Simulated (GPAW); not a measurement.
# Cost against accuracy in the optics of AlP

Settings are changed, step by step, from a base run on AlP. The cell comes from an older database entry, whose edges can differ from later determinations, mostly by under a per cent.

Main program and level: GPAW 26.7.0; DFT, PBE, plane-wave PAW (GPAW data sets), scalar-relativistic, RPA, optical limit.

The database entry behind the starting cell differs from later determinations by our own check (0.1 to 0.3 % short, probably kX units), so it need not match the best structure at ambient conditions.

## Step 1: Set-up

Symmetry: F-43m, No. 216, cubic system. Conventional cell: a = 5.451 Å, b = 5.451 Å, c = 5.451 Å, α = 90.00°, β = 90.00°, γ = 90.00°. Nearest to P lie 4 Al at 2.36 Å. Nearest to Al lie 4 P at 2.36 Å. Farther neighbours are not listed.

As a file:

```cif
data_structure
_symmetry_space_group_name_H-M 'P 1'
_symmetry_Int_Tables_number 1
_cell_length_a 3.8544
_cell_length_b 3.8544
_cell_length_c 3.8544
_cell_angle_alpha 60.000
_cell_angle_beta 60.000
_cell_angle_gamma 60.000
_cell_volume 40.49
loop_
_atom_site_label
_atom_site_type_symbol
_atom_site_fract_x
_atom_site_fract_y
_atom_site_fract_z
_atom_site_occupancy
P1 P 0.75000 0.75000 0.75000 1
Al2 Al 0.00000 0.00000 0.00000 1
```

## Step 2: Bands for the response

At the fixed density, many empty bands are solved on the mesh of the response, since the spectrum sums over them.

This step: DFT, PBE, plane-wave PAW (GPAW data sets), scalar-relativistic, bands at fixed density (GPAW 26.7.0).

Input file nscf.py:

```python
from ase.dft.bandgap import bandgap
from gpaw import GPAW, FermiDirac

calc = GPAW('gs.gpw').fixed_density(kpts={'size': (16, 16, 16), 'gamma': True}, nbands=22, convergence={'bands': 16},
                                    occupations=FermiDirac(0.001), txt='nscf.txt')
print('gap (eV)', bandgap(calc, output=None)[0])
print('direct gap (eV)', bandgap(calc, direct=True, output=None)[0])
calc.write('full.gpw', mode='all')
```

Started as:

```
$ OMP_NUM_THREADS=1 python nscf.py
```

Numbers of over 12 decimals in the logs are rounded to 6 here.

Output:

```text
Diagonalizing LCAO Hamiltonian
Converting LCAO to pw mode
convergence criteria:
- Maximum integral of absolute [eigenst]ate change: 4e-08 eV^2 / valence electron
maximum number of iterations: 150

SCF iterations
|iter     |      energy | eigst |  dens |
|iter:   1||             | +2.56 |       |
|iter:   2||             | +1.15 |       |
|iter:   3||             | -1.10 |       |
|iter:   4||             | -2.76 |       |
|iter:   5||             | -4.54 |       |
|iter:   6||             | -5.89 |       |
|iter:   7||             | -7.18 |       |
|iter:   8||             | -8.11c|       |
SCF steps: 8
  __  _  _
 | _ |_)|_||  |
 |__||  | ||/\| - 26.7.0

Versions:
  Python: 3.12.14
  ASE:    3.29.0
  Numpy:  2.5.5
  Scipy:  1.18.1
  Libxc:  7.0.0

Input parameters:
  mode=PW(ecut=450.000000),
  convergence={'bands': 16},
  gpts=array([20, 20, 20]),
  kpts=MonkhorstPack(size=(16, 16, 16), gamma=True),
  maxiter=150,
  nbands=22,
  occupations=Occupations(name='fermi-dirac', width=0.001, fixmagmom=False),
  parallel={},
  xc=XC(name='PBE')

--- standard output ---
gap (eV) 1.566568
direct gap (eV) 3.343292
```

Run time: 28 s. Hardware: 1 thread of Arm Neoverse V2, shared host; peak memory 0.2 GiB.

Numbers from this step:

* gap on the k-mesh: 1.567 eV
* direct gap on the mesh: 3.343 eV

## Step 3: Dielectric function, RPA

Transitions between filled and empty bands, summed over the zone, give the optical response, so mesh, band count and broadening shape it.

The induced potential is part of this response.

This step: DFT, PBE, plane-wave PAW (GPAW data sets), scalar-relativistic, RPA, optical limit (GPAW 26.7.0).

Input file df.py:

```python
from gpaw.response.df import DielectricFunction

df = DielectricFunction('full.gpw', frequencies={'type': 'nonlinear', 'domega0': 0.03, 'omega2': 8},
                        ecut=50,
                        eta=0.15,
                        nbands=16,
                        txt='df.txt')
for direction in ['x']:
    df.get_dielectric_function(xc='RPA', direction=direction, filename=f'df_{direction}.csv')
```

Started as:

```
$ OMP_NUM_THREADS=1 python df.py
```

Output:

```text
Using integrator: PointIntegrator
NonLinearFrequencyDescriptor(from 0.000 to 35.755 eV, 419 points)
Nonperiodic BCs:  [False False False]
Using integrator: PointIntegrator
NonLinearFrequencyDescriptor(from 0.000 to 35.755 eV, 419 points)
Nonperiodic BCs:  [False False False]

Calculating chi0 body with:
    Ground state adapter containing:
    Number of spins: 1
    Number of kpoints: 4096
    Number of irreducible kpoints: 145
    Number of completely occupied states: 4
    Number of partially occupied states: 4

    Linear response parametrization:
    q_c: [0.0, 0.0, 0.0]
[...]
Calculating chi0 optical extensions with:
    Ground state adapter containing:
    Number of spins: 1
    Number of kpoints: 4096
    Number of irreducible kpoints: 145
    Number of completely occupied states: 4
    Number of partially occupied states: 4

    Linear response parametrization:
    Number of frequency points: 419
    Planewave cutoff: 50.0
    Number of bands: 16
    Number of planewaves: 27
    Broadening (eta): 0.15
Integrating chi0 head and wings.

Symmetries of q_c:
    Direct symmetries (Uq -> q): 24
    Indirect symmetries (TUq -> q): 24
In total 48 allowed symmetries.

145 groups of equivalent kpoints. 96.4599609375% reduction.

Integral kind: spectral function wings
```

Wall time 4.7 s (1 thread); peak memory 0.21 GiB.

This step gave:

| Quantity | Value |
| --- | --- |
| electronic dielectric constant ε∞, mean over x, y and z (by symmetry where fewer were run) | 7.567 |
| main peak of Im epsilon, first axis | 4.484 eV |

Values under the direct gap are tails of Lorentzian lines. Table of Im ε, E ∥ x by photon energy; read off at these points:

```tsv
photon energy (eV)	Im ε, E ∥ x
0.0	0
0.5	0.0408
1.0	0.0878
1.5	0.150
2.0	0.246
2.5	0.421
3.0	0.852
3.5	3.14
4.0	12.4
4.5	22.3
5.0	15.4
5.5	11.5
6.0	9.42
6.5	6.12
7.0	5.03
7.5	4.09
8.0	3.34
8.5	2.67
9.0	2.35
9.5	2.05
10.0	1.64
10.5	1.40
11.0	1.25
11.5	0.982
12.0	0.759
12.5	0.668
13.0	0.675
13.5	0.462
14.0	0.408
14.5	0.411
15.0	0.348
15.5	0.337
16.0	0.325
16.5	0.337
17.0	0.328
17.5	0.283
18.0	0.268
18.5	0.272
19.0	0.212
```

The Im ε, E ∥ x has its highest peak at 4.47 eV. 

## Step 4: Tetrahedron sum

Another way to do the sum over the zone.

df.py: that of step 3 with these lines changed.

```diff
@@ -6,2 +6,3 @@
                         nbands=16,
+                        integrationmode='tetrahedron integration',
                         txt='df.txt')
```

Started as:

```
$ OMP_NUM_THREADS=1 python df.py
```

Output:

```text
Using integrator: TetrahedronIntegrator
NonLinearFrequencyDescriptor(from 0.000 to 35.755 eV, 419 points)
Nonperiodic BCs:  [False False False]
Using integrator: TetrahedronIntegrator
NonLinearFrequencyDescriptor(from 0.000 to 35.755 eV, 419 points)
Nonperiodic BCs:  [False False False]

Calculating chi0 body with:
    Ground state adapter containing:
    Number of spins: 1
    Number of kpoints: 4096
    Number of irreducible kpoints: 145
    Number of completely occupied states: 4
    Number of partially occupied states: 4

    Linear response parametrization:
[...]
Calculating chi0 optical extensions with:
    Ground state adapter containing:
    Number of spins: 1
    Number of kpoints: 4096
    Number of irreducible kpoints: 145
    Number of completely occupied states: 4
    Number of partially occupied states: 4

    Linear response parametrization:
    Number of frequency points: 419
    Planewave cutoff: 50.0
    Number of bands: 16
    Number of planewaves: 27
    Broadening (eta): 0.15
Integrating chi0 head and wings.

Symmetries of q_c:
    Direct symmetries (Uq -> q): 24
    Indirect symmetries (TUq -> q): 24
In total 48 allowed symmetries.

145 groups of equivalent kpoints. 96.4599609375% reduction.
```

The job ended after 7.2 s (1 thread; peak memory 0.22 GiB).

Numbers from this step:

| Quantity | Value |
| --- | --- |
| electronic dielectric constant ε∞, mean over x, y and z (by symmetry where fewer were run) | 7.506 |
| main peak of Im epsilon, first axis | 4.590 eV |

The tetrahedron sum gives smoother curves; where it departs from the point sum, at least one of the two isn't converged on this mesh.

The runs together. Table of Im ε by photon energy; read off at these points:

```tsv
photon energy (eV)	base run	tetrahedron sum
0.00	0	0
0.50	0.0408	0.0392
1.00	0.0878	0.0843
1.50	0.150	0.143
2.00	0.246	0.233
2.50	0.421	0.391
3.00	0.852	0.753
3.50	3.14	2.29
4.00	12.4	11.7
4.50	22.3	22.0
4.61	21.2	22.7
5.00	15.4	15.3
5.50	11.5	11.4
6.00	9.42	9.29
6.50	6.12	6.87
7.00	5.03	5.21
7.50	4.09	4.04
8.00	3.34	3.36
8.50	2.67	2.80
9.00	2.35	2.48
9.50	2.05	2.02
10.00	1.64	1.73
10.50	1.40	1.48
11.00	1.25	1.25
11.50	0.982	0.943
12.00	0.759	0.810
12.50	0.668	0.707
13.00	0.675	0.608
13.50	0.462	0.513
14.00	0.408	0.428
14.50	0.411	0.378
15.00	0.348	0.353
15.50	0.337	0.352
16.00	0.325	0.329
16.50	0.337	0.349
17.00	0.328	0.334
17.50	0.283	0.295
18.00	0.268	0.254
18.50	0.272	0.270
19.00	0.212	0.229
```

ε∞ goes from 7.57 to 7.51 and the main peak goes from 4.48 to 4.59 eV, at about the same cost with the bands' step included (this step alone took 7.2 s, against 4.7 s).

## Step 5: Local-field cutoff, 15 eV

Local fields come from the short-wavelength part of the response; the cutoff sets how many plane waves describe it.

Input file df.py:

```python
from gpaw.response.df import DielectricFunction

df = DielectricFunction('full.gpw', frequencies={'type': 'nonlinear', 'domega0': 0.03, 'omega2': 8},
                        ecut=15,
                        eta=0.15,
                        nbands=16,
                        txt='df.txt')
for direction in ['x']:
    df.get_dielectric_function(xc='RPA', direction=direction, filename=f'df_{direction}.csv')
```

Started as:

```
$ OMP_NUM_THREADS=1 python df.py
```

Output:

```text
Using integrator: PointIntegrator
NonLinearFrequencyDescriptor(from 0.000 to 35.755 eV, 419 points)
Nonperiodic BCs:  [False False False]
Using integrator: PointIntegrator
NonLinearFrequencyDescriptor(from 0.000 to 35.755 eV, 419 points)
Nonperiodic BCs:  [False False False]

Calculating chi0 body with:
    Ground state adapter containing:
    Number of spins: 1
    Number of kpoints: 4096
    Number of irreducible kpoints: 145
    Number of completely occupied states: 4
    Number of partially occupied states: 4

    Linear response parametrization:
    q_c: [0.0, 0.0, 0.0]
[...]
Calculating chi0 optical extensions with:
    Ground state adapter containing:
    Number of spins: 1
    Number of kpoints: 4096
    Number of irreducible kpoints: 145
    Number of completely occupied states: 4
    Number of partially occupied states: 4

    Linear response parametrization:
    Number of frequency points: 419
    Planewave cutoff: 15.0
    Number of bands: 16
    Number of planewaves: 1
    Broadening (eta): 0.15
Integrating chi0 head and wings.

Symmetries of q_c:
    Direct symmetries (Uq -> q): 24
    Indirect symmetries (TUq -> q): 24
In total 48 allowed symmetries.

145 groups of equivalent kpoints. 96.4599609375% reduction.

Integral kind: spectral function wings
```

It took 4.3 s on 1 thread; peak memory 0.2 GiB.

Read-outs, printed or worked out from the files:

```
electronic dielectric constant ε∞, mean over x, y and z (by symmetry where fewer were run) : 8.632
main peak of Im epsilon, first axis                                                        : 4.456 eV
```

The local-field cutoff is low, so local fields may not be converged.

The runs together. The Im ε by photon energy; read off at these points:

```tsv
photon energy (eV)	base run	local-field cutoff, 15 eV
0.0	0	0
0.5	0.0408	0.0493
1.0	0.0878	0.106
1.5	0.150	0.182
2.0	0.246	0.298
2.5	0.421	0.512
3.0	0.852	1.03
3.5	3.14	3.72
4.0	12.4	15.3
4.5	22.3	28.3
5.0	15.4	17.3
5.5	11.5	15.0
6.0	9.42	11.1
6.5	6.12	6.65
7.0	5.03	5.29
7.5	4.09	4.21
8.0	3.34	3.50
8.5	2.67	2.47
9.0	2.35	2.19
9.5	2.05	1.73
10.0	1.64	1.34
10.5	1.40	1.02
11.0	1.25	0.861
11.5	0.982	0.650
12.0	0.759	0.547
12.5	0.668	0.504
13.0	0.675	0.425
13.5	0.462	0.311
14.0	0.408	0.316
14.5	0.411	0.298
15.0	0.348	0.272
15.5	0.337	0.243
16.0	0.325	0.222
16.5	0.337	0.207
17.0	0.328	0.160
17.5	0.283	0.138
18.0	0.268	0.133
18.5	0.272	0.111
19.0	0.212	0.0809
```

ε∞ goes from 7.57 to 8.63 and the main peak goes from 4.48 to 4.46 eV, at about the same cost with the bands' step included (this step alone took 4.3 s, against 4.7 s).

## Step 6: Broadening, 0.3 eV

The broadening is typed; it stands in for lifetimes and for the finite mesh, and it sets peak heights.

df.py: that of step 5 with these lines changed.

```diff
@@ -3,4 +3,4 @@
 df = DielectricFunction('full.gpw', frequencies={'type': 'nonlinear', 'domega0': 0.03, 'omega2': 8},
-                        ecut=15,
-                        eta=0.15,
+                        ecut=50,
+                        eta=0.3,
                         nbands=16,
```

Started as:

```
$ OMP_NUM_THREADS=1 python df.py
```

Output:

```text
Using integrator: PointIntegrator
NonLinearFrequencyDescriptor(from 0.000 to 35.755 eV, 419 points)
Nonperiodic BCs:  [False False False]
Using integrator: PointIntegrator
NonLinearFrequencyDescriptor(from 0.000 to 35.755 eV, 419 points)
Nonperiodic BCs:  [False False False]

Calculating chi0 body with:
    Ground state adapter containing:
    Number of spins: 1
    Number of kpoints: 4096
    Number of irreducible kpoints: 145
    Number of completely occupied states: 4
    Number of partially occupied states: 4

    Linear response parametrization:
    q_c: [0.0, 0.0, 0.0]
[...]
Calculating chi0 optical extensions with:
    Ground state adapter containing:
    Number of spins: 1
    Number of kpoints: 4096
    Number of irreducible kpoints: 145
    Number of completely occupied states: 4
    Number of partially occupied states: 4

    Linear response parametrization:
    Number of frequency points: 419
    Planewave cutoff: 50.0
    Number of bands: 16
    Number of planewaves: 27
    Broadening (eta): 0.3
Integrating chi0 head and wings.

Symmetries of q_c:
    Direct symmetries (Uq -> q): 24
    Indirect symmetries (TUq -> q): 24
In total 48 allowed symmetries.

145 groups of equivalent kpoints. 96.4599609375% reduction.

Integral kind: spectral function wings
```

It took 4.6 s on 1 thread; peak memory 0.21 GiB.

Read-outs, printed or worked out from the files:

| Quantity | Value |
| --- | --- |
| electronic dielectric constant ε∞, mean over x, y and z (by symmetry where fewer were run) | 7.549 |
| main peak of Im epsilon, first axis | 4.538 eV |

The runs together. Table of Im ε by photon energy; read off at these points:

```tsv
photon energy (eV)	base run	broadening, 0.3 eV
0.0	0	0
0.5	0.0408	0.0810
1.0	0.0878	0.174
1.5	0.150	0.297
2.0	0.246	0.485
2.5	0.421	0.823
3.0	0.852	1.61
3.5	3.14	4.36
4.0	12.4	11.5
4.5	22.3	17.8
5.0	15.4	14.1
5.5	11.5	10.8
6.0	9.42	8.94
6.5	6.12	6.48
7.0	5.03	5.10
7.5	4.09	4.12
8.0	3.34	3.42
8.5	2.67	2.79
9.0	2.35	2.41
9.5	2.05	2.08
10.0	1.64	1.73
10.5	1.40	1.47
11.0	1.25	1.26
11.5	0.982	1.02
12.0	0.759	0.823
12.5	0.668	0.734
13.0	0.675	0.672
13.5	0.462	0.513
14.0	0.408	0.456
14.5	0.411	0.432
15.0	0.348	0.380
15.5	0.337	0.363
16.0	0.325	0.346
16.5	0.337	0.347
17.0	0.328	0.334
17.5	0.283	0.299
18.0	0.268	0.281
18.5	0.272	0.271
19.0	0.212	0.230
```

ε∞ goes from 7.57 to 7.55 and the main peak goes from 4.48 to 4.54 eV, at about the same cost with the bands' step included (this step alone took 4.6 s, against 4.7 s).

## Step 7: Bootstrap kernel with scissors of 1 eV

A long-range kernel whose strength is iterated with ε.

This step: DFT, PBE, plane-wave PAW (GPAW data sets), scalar-relativistic, linear-response TDDFT with the bootstrap kernel, optical limit (GPAW 26.7.0).

Input file df.py:

```python
from gpaw.response.df import DielectricFunction

df = DielectricFunction('full.gpw', frequencies={'type': 'nonlinear', 'domega0': 0.03, 'omega2': 8},
                        ecut=50,
                        eta=0.15,
                        nbands=16,
                        eshift=1,
                        txt='df.txt')
for direction in ['x']:
    df.get_dielectric_function(xc='Bootstrap', direction=direction, filename=f'df_{direction}.csv')
```

Started as:

```
$ OMP_NUM_THREADS=1 python df.py
```

Output:

```text
Using integrator: PointIntegrator
NonLinearFrequencyDescriptor(from 0.000 to 35.755 eV, 419 points)
Nonperiodic BCs:  [False False False]
Using integrator: PointIntegrator
NonLinearFrequencyDescriptor(from 0.000 to 35.755 eV, 419 points)
Nonperiodic BCs:  [False False False]

Calculating chi0 body with:
    Ground state adapter containing:
    Number of spins: 1
    Number of kpoints: 4096
    Number of irreducible kpoints: 145
    Number of completely occupied states: 4
    Number of partially occupied states: 4

    Linear response parametrization:
    q_c: [0.0, 0.0, 0.0]
[...]
Calculating chi0 optical extensions with:
    Ground state adapter containing:
    Number of spins: 1
    Number of kpoints: 4096
    Number of irreducible kpoints: 145
    Number of completely occupied states: 4
    Number of partially occupied states: 4

    Linear response parametrization:
    Number of frequency points: 419
    Planewave cutoff: 50.0
    Number of bands: 16
    Number of planewaves: 27
    Broadening (eta): 0.15
Integrating chi0 head and wings.

Symmetries of q_c:
    Direct symmetries (Uq -> q): 24
    Indirect symmetries (TUq -> q): 24
In total 48 allowed symmetries.

145 groups of equivalent kpoints. 96.4599609375% reduction.

Integral kind: spectral function wings
```

The job ended after 4.6 s (1 thread; peak memory 0.21 GiB).

Numbers from this step:

| Quantity | Value |
| --- | --- |
| electronic dielectric constant ε∞, mean over x, y and z (by symmetry where fewer were run) | 7.306 |
| main peak of Im epsilon, first axis | 5.305 eV |

The runs together. Table of Im ε by photon energy; read off at these points:

```tsv
photon energy (eV)	base run	bootstrap kernel with scissors of 1 eV
0.00	0	0
0.50	0.0408	0.0296
1.00	0.0878	0.0623
1.50	0.150	0.103
2.00	0.246	0.157
2.50	0.421	0.239
3.00	0.852	0.378
3.50	3.14	0.661
4.00	12.4	1.46
4.50	22.3	6.81
5.00	15.4	24.7
5.32	10.4	28.2
5.50	11.5	22.9
6.00	9.42	11.7
6.50	6.12	10.0
7.00	5.03	7.79
7.50	4.09	4.95
8.00	3.34	4.17
8.50	2.67	3.51
9.00	2.35	2.93
9.50	2.05	2.34
10.00	1.64	2.12
10.50	1.40	1.85
11.00	1.25	1.50
11.50	0.982	1.28
12.00	0.759	1.15
12.50	0.668	0.913
13.00	0.675	0.717
13.50	0.462	0.636
14.00	0.408	0.642
14.50	0.411	0.445
15.00	0.348	0.396
15.50	0.337	0.400
16.00	0.325	0.340
16.50	0.337	0.332
17.00	0.328	0.322
17.50	0.283	0.336
18.00	0.268	0.326
18.50	0.272	0.281
19.00	0.212	0.268
```

ε∞ goes from 7.57 to 7.31 and the main peak goes from 4.48 to 5.31 eV, at about the same cost with the bands' step included (this step alone took 4.6 s, against 4.7 s). Kernel and scissors change together here, so their effects are mixed.

(Part 1 of 2 ends here.)

[Machine, clock and banner lines and Python warnings are left out of the logs.]

[Logs are printed without paths, hosts, clocks, repeated set-up lines and the standing remarks that a program may print on its own settings, such as how far it seeks lower states.]

[Hosts, paths, dates, database ids (printed as entryN), source tags and the programs' standing remarks are cut or masked in the printed files.]
